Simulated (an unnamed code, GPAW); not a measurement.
# How little is enough? Convergence of the optics of WSeS (model structure)

Which mesh, basis and number of bands does the spectrum of WSeS (model structure) need? The cell is first relaxed with the unnamed code.

Calculated with GPAW 26.7.0; DFT, PBE, plane-wave PAW (GPAW data sets), scalar-relativistic, RPA, optical limit.

Most raw output is cut from this account.

### 1. The structure

The cell holds 3 atoms: 1 W, 1 Se and 1 S. Its edges and angles: a = 3.295 Å, b = 3.295 Å, c = 30.277 Å, α = 90.0°, β = 90.0°, γ = 120.0°. The S of the upper face replaced by Se in a single layer of WS2. Vacuum lies along c. The height across the vacuum is the one that the program set for its solve, not the one typed.

### 2. Relaxation

The structure was built or cut out here, so it is relaxed before any spectrum is computed.

The input, input.yaml:

```yaml
crystal:
  lattice:
    - [3.2954032283, -2.9e-09, 0.0]
    - [-1.6477016117, 2.8539029129, 0.0]
    - [0.0, 0.0, 19.125]
  atoms:
    - { symbol: W, position: [0.0, 0.0, 0.5] }
    - { symbol: Se, position: [0.3333333333, 0.6666666667, 0.58466425] }
    - { symbol: S, position: [0.3333333333, 0.6666666667, 0.41533575] }
  periodic: [true, true, false]
kpoints:
  mp_grid: { grid: [8, 8, 1] }
scf:
  occupations: { method: fermi_dirac, width: 0.05 }
hamiltonian:
  xc: pbe
output:
  forces: true
  stress: true
relax:
  f_tol: 0.02
  max_steps: 50
  cell: {}
```

Command:

```bash
> dft run input.yaml --threads 1 --pin off --max-ram 5120MiB --backend cpu --events-out ev --progress --plain --runs-dir out
```

It took 30 s on 1 thread of Arm Neoverse V2, shared host; peak memory 0.45 GiB.

The relaxation ends with a largest force component of 0.0047 eV/Å.

### 3. Ground state

The self-consistent density comes first; it also tells whether there is a gap, which decides the occupations and the need for a Drude term.

The cell differs from the one that the last finished run ended in (c 30.277 → 19.125 Å).

The input, gs.py:

```python
from ase import Atoms
from ase.dft.bandgap import bandgap
from gpaw import GPAW, PW, FermiDirac

atoms = Atoms(['W', 'Se', 'S'],
              cell=[[3.251916839392, -0.000000002843, 0.000000000000],
                    [-1.625958417233, 2.816242595329, 0.000000000000],
                    [0.000000000000, 0.000000000000, 19.125000000000]],
              scaled_positions=[[1.000000000000, 1.000000000000, 0.495406698800],
                                [0.333333333333, 0.666666666667, 0.584978641600],
                                [0.333333333333, 0.666666666667, 0.415021358400]],
              pbc=[True, True, False])
atoms.calc = GPAW(mode=PW(500), xc='PBE', kpts={'size': (8, 8, 1), 'gamma': True},
                  occupations=FermiDirac(0.05), maxiter=150, txt='gs.txt')
print('energy (eV)', atoms.get_potential_energy())
print('Fermi level (eV)', atoms.calc.get_fermi_level())
print('valence electrons', atoms.calc.get_number_of_electrons())
print('gap (eV)', bandgap(atoms.calc, output=None)[0])
print('direct gap (eV)', bandgap(atoms.calc, direct=True, output=None)[0])
atoms.calc.write('gs.gpw')
```

Command:

```bash
> OMP_NUM_THREADS=1 python gs.py
```

There is a gap, 1.99 eV on this mesh (points off the mesh can give less), so no carriers' term is needed.

### 4. Bands for the response

The response needs many more empty bands than the density does.

The input, nscf.py:

```python
from ase.dft.bandgap import bandgap
from gpaw import GPAW, FermiDirac

calc = GPAW('gs.gpw').fixed_density(kpts={'size': (20, 20, 1), 'gamma': True}, nbands=59, convergence={'bands': 53},
                                    occupations=FermiDirac(0.001), txt='nscf.txt')
print('gap (eV)', bandgap(calc, output=None)[0])
print('direct gap (eV)', bandgap(calc, direct=True, output=None)[0])
print('top band over the Fermi level (eV)', min(calc.get_eigenvalues(kpt=k)[52] for k in range(len(calc.get_ibz_k_points()))) - calc.get_fermi_level())
calc.write('full.gpw', mode='all')
```

Command:

```bash
> OMP_NUM_THREADS=1 python nscf.py
```

### 5. Dielectric function, RPA

Transitions between filled and empty bands, summed over the zone, give the optical response, so mesh, band count and broadening shape it.

The induced potential is part of this response.

The input, df.py:

```python
from gpaw.response.df import DielectricFunction

df = DielectricFunction('full.gpw', frequencies={'type': 'nonlinear', 'domega0': 0.03, 'omega2': 8},
                        ecut=60,
                        eta=0.15,
                        nbands=53,
                        truncation='2D',
                        txt='df.txt')
for direction in ['x']:
    df.get_polarizability(xc='RPA', direction=direction, filename=f'df_{direction}.csv')
```

Command:

```bash
> OMP_NUM_THREADS=1 python df.py
```

Values under the direct gap are tails of Lorentzian lines. The absorbance of the free sheet, E ∥ x by photon energy; read off at these points:

photon energy (eV), absorbance of the free sheet, E ∥ x (%) and a bar:
```
     0.00        0.0 
     0.50        0.0 
     1.00        0.1 
     1.50        0.6 #
     2.00        3.1 #####
     2.50        7.6 #############
     3.00       14.2 #########################
     3.26       16.2 #############################
     3.50       15.3 ###########################
     4.00       16.9 ##############################
     4.50       14.5 ##########################
     5.00       12.3 ######################
     5.50       13.5 ########################
     6.00       13.1 #######################
     6.50       14.0 #########################
     7.00       13.5 ########################
     7.50        9.1 ################
     8.00        9.5 #################
     8.50        9.0 ################
     9.00        9.1 ################
     9.50        9.9 #################
    10.00       10.3 ##################
    10.50       10.5 ###################
    11.00       11.0 ####################
    11.50        9.7 #################
    12.00        9.1 ################
    12.50        8.9 ################
    13.00        8.4 ###############
    13.50        7.0 ############
    14.00        6.4 ###########
    14.50        6.8 ############
```

### 6. K-mesh of the sum at mesh points

A plain sum over mesh points converges slowly, because sharp features of the joint density of states are sampled at few places.

df.py is that of step 5.

Each run of this series follows a band step on its own mesh, and only the first axis is run.

```tsv
k-mesh of the sum at mesh points	static polarisability along x (Å)	against the last (%)	curve against the last (%)
8×8×1	6.048	+0.16	11.6
10×10×1	6.007	-0.52	7.2
14×14×1	6.039	+0.02	4.4
20×20×1	6.038	+0.00	0.0
```

The curve's departure is the area between Im ε of a run and of the last, over the area under the last, as far as both reach.

The absorbance of the free sheet has structure finer than the step of the table below, so its rows give means over 0.25 eV, whole bins alone (the curve runs from 0 to 15.0 eV). Peaks (eV: height): 8×8×1 3.636: 17.8, 4.746: 18.3, 5.173: 14.9, 5.765: 14.4, 7.097: 15.1, 10.377: 11.7, 11.556: 11.2; 14×14×1 3.179: 16.6, 6.387: 14.6, 11.029: 11.3; 20×20×1 4.024: 17.0, 11.029: 11.1.

The runs together. Table of absorbance of the free sheet by photon energy; means over each step:

```tsv
photon energy (eV)	8×8×1 (%)	14×14×1 (%)	20×20×1 (%)
0.25	0.00665	0.00676	0.00676
0.50	0.0263	0.0268	0.0268
0.75	0.0639	0.0659	0.0659
1.00	0.130	0.137	0.138
1.25	0.252	0.279	0.281
1.50	0.509	0.658	0.685
1.75	1.28	2.16	1.94
2.00	4.49	2.75	3.09
2.25	5.04	4.14	4.06
2.50	6.14	7.66	7.48
2.75	11.1	11.0	11.2
3.00	15.0	14.3	14.2
3.25	14.6	15.8	16.0
3.50	15.7	15.3	15.3
3.75	17.3	15.4	15.0
4.00	16.7	16.1	16.6
4.25	12.7	15.6	15.9
4.50	12.2	15.8	14.7
4.75	17.0	12.9	13.7
5.00	13.4	12.3	12.5
5.25	14.0	13.8	13.5
5.50	12.1	13.5	13.5
5.75	13.9	13.5	13.2
6.00	13.6	12.7	13.1
6.25	12.9	13.4	13.5
6.50	13.4	14.3	13.9
6.75	12.6	13.8	13.6
7.00	13.7	13.0	13.3
7.25	12.0	10.8	11.0
7.50	9.31	9.51	9.21
7.75	10.0	9.29	9.17
8.00	8.92	9.26	9.53
8.25	9.47	10.0	9.89
8.50	9.24	9.13	8.98
8.75	7.49	7.91	8.16
9.00	8.13	8.69	9.05
9.25	10.3	10.4	9.63
9.50	9.55	9.85	9.87
9.75	10.7	9.19	9.95
10.00	10.4	10.7	10.2
10.25	11.0	10.7	10.2
10.50	11.2	9.89	10.5
10.75	8.99	10.6	10.8
11.00	10.1	11.2	11.0
11.25	9.91	10.6	10.3
11.50	10.8	9.92	9.77
11.75	10.3	9.45	9.90
12.00	9.12	8.98	9.12
12.25	8.33	8.75	8.55
12.50	8.99	9.09	8.84
12.75	9.61	8.79	8.56
13.00	8.75	7.94	8.30
13.25	7.40	7.48	7.82
13.50	6.39	7.39	7.00
13.75	6.11	6.61	6.61
14.00	6.89	6.24	6.50
14.25	7.09	7.09	7.02
14.50	6.57	7.09	6.79
14.75	5.66	6.16	6.24
```

Even the cheapest run, 8×8×1, lies within 1 % of the last. The whole curve is within 5 % from 14×14×1 on.

### 7. Number of bands

Each empty band adds transitions at higher energy and a little to the static response.

df.py, as its differences from that of step 6:

```diff
@@ -5,3 +5,3 @@
                         eta=0.15,
-                        nbands=53,
+                        nbands=16,
                         truncation='2D',
```

The other runs of the series differ from it in this setting alone.

```tsv
number of bands	static polarisability along x (Å)	against the last (%)	main peak (eV)
16 bands	4.958	-17.89	4.03
19 bands	5.536	-8.32	4.04
25 bands	5.912	-2.10	4.04
37 bands	6.016	-0.37	4.03
53 bands	6.038	+0.00	4.03
```

The runs together. Absorbance of the free sheet against photon energy; read off at these points:

```tsv
photon energy (eV)	16 bands (%)	25 bands (%)	53 bands (%)
0.00	0	0	0
0.25	0.00584	0.00612	0.00618
0.50	0.0247	0.0258	0.0261
0.75	0.0612	0.0640	0.0646
1.00	0.128	0.133	0.135
1.25	0.259	0.270	0.273
1.50	0.608	0.633	0.642
1.75	1.94	2.02	2.05
2.00	2.91	3.03	3.07
2.25	3.66	3.79	3.84
2.50	7.22	7.44	7.57
2.75	10.9	11.1	11.2
3.00	14.1	14.1	14.2
3.25	16.3	16.2	16.2
3.50	15.4	15.3	15.3
3.75	14.8	14.7	14.7
4.00	17.0	16.9	16.9
4.25	15.6	15.8	15.8
4.50	13.4	14.6	14.5
4.75	12.5	13.8	13.8
5.00	10.7	12.3	12.3
5.25	12.4	13.8	13.8
5.50	12.0	13.4	13.5
5.75	10.1	13.1	13.0
```

From 37 bands on, the result stays within 1 % of the last run.

### 8. Local-field cutoff

This series holds local fields. The dielectric matrix grows with this cutoff, and its cost grows faster.

df.py, as its differences from that of step 7:

```diff
@@ -3,5 +3,5 @@
 df = DielectricFunction('full.gpw', frequencies={'type': 'nonlinear', 'domega0': 0.03, 'omega2': 8},
-                        ecut=60,
+                        ecut=10,
                         eta=0.15,
-                        nbands=16,
+                        nbands=53,
                         truncation='2D',
```

The other runs of the series differ from it in this setting alone.

```tsv
local-field cutoff	static polarisability along x (Å)	against the last (%)	main peak (eV)	curve against the last (%)
10 eV	6.453	+10.16	4.04	12.4
20 eV	6.353	+8.44	4.03	8.2
40 eV	6.072	+3.64	4.04	4.1
60 eV	6.038	+3.07	4.03	3.1
100 eV	5.858	+0.00	4.04	0.0
```

The runs together. Table of absorbance of the free sheet by photon energy; read off at these points:

```tsv
photon energy (eV)	10 eV (%)	40 eV (%)	100 eV (%)
0.00	0	0	0
0.50	0.0294	0.0265	0.0248
1.00	0.155	0.137	0.128
1.50	0.768	0.657	0.608
2.00	3.77	3.17	2.90
2.50	9.97	7.93	6.91
3.00	14.3	14.4	13.6
3.50	14.0	14.9	15.1
4.00	16.8	16.8	16.3
4.50	14.8	14.5	14.2
5.00	13.1	12.4	11.9
5.50	15.1	13.7	13.0
6.00	14.4	13.2	12.8
6.39	15.5	14.1	13.6
6.50	15.1	14.1	13.7
7.00	14.1	13.5	13.7
7.50	9.50	9.18	9.33
8.00	10.00	9.59	9.73
8.50	9.22	8.95	9.29
9.00	9.79	9.04	9.21
9.50	11.2	9.74	10.1
10.00	12.2	10.2	10.6
10.50	12.6	10.4	10.7
10.74	13.1	10.8	11.0
11.00	12.8	11.0	11.1
11.50	11.4	9.65	9.82
12.00	10.4	9.04	9.22
12.50	10.5	8.78	8.98
13.00	9.46	8.26	8.45
13.50	7.71	6.85	7.10
14.00	7.73	6.36	6.51
14.50	7.35	6.79	6.88
```

The last two runs still differ by 3.1 %, so the local-field cutoff isn't converged to 1 % within this series. The whole curve is within 5 % from 40 eV on.

### 9. What came out

```json
{
 "k-mesh of the sum at mesh points": "8×8×1 (6.048 Å)",
 "number of bands": "37 bands (6.016 Å)",
 "local-field cutoff": "not converged (5.858 Å)"
}
```

Settings that hold the static response within 1 %: number of bands: 37 bands; k-mesh of the sum at mesh points: 8×8×1. Not converged here: local-field cutoff. The static response is most sensitive to the number of bands, where the cheapest run is off by 17.9 %. For the whole curve within 5 %: k-mesh of the sum at mesh points: 14×14×1; local-field cutoff: 40 eV. Converging each setting alone doesn't prove that they hold together. Convergence concerns the numerics only. Excitons and phonon-assisted transitions are missing; PBE gaps are as a rule too small, which pulls the onset down and the polarisability up. Spin-orbit coupling is left out although heavy atoms are present. The sum runs over mesh points, so small or evenly spaced maxima can still be ripples of the mesh. GPAW gives the polarisability directly, with the Coulomb interaction cut off across the sheet. The mesh misses the corner K of the hexagonal zone, so gaps read from it can be too wide where band edges lie there. In this version of GPAW the matrix elements of the optical limit are incomplete, which can lower ε − 1 by up to a tenth where first-row anions or d states rule, and shift it by more in d metals. Besides steps told in other documents, this task had 1 step that the program refused or didn't finish; those not told in a step above aren't shown.

[Machine, clock and banner lines and Python warnings are left out of the logs.]

[Logs are printed without paths, hosts, clocks, repeated set-up lines and the standing remarks that a program may print on its own settings, such as how far it seeks lower states.]

[Hosts, paths, dates, database ids (printed as entryN), source tags and the programs' standing remarks are cut or masked in the printed files.]
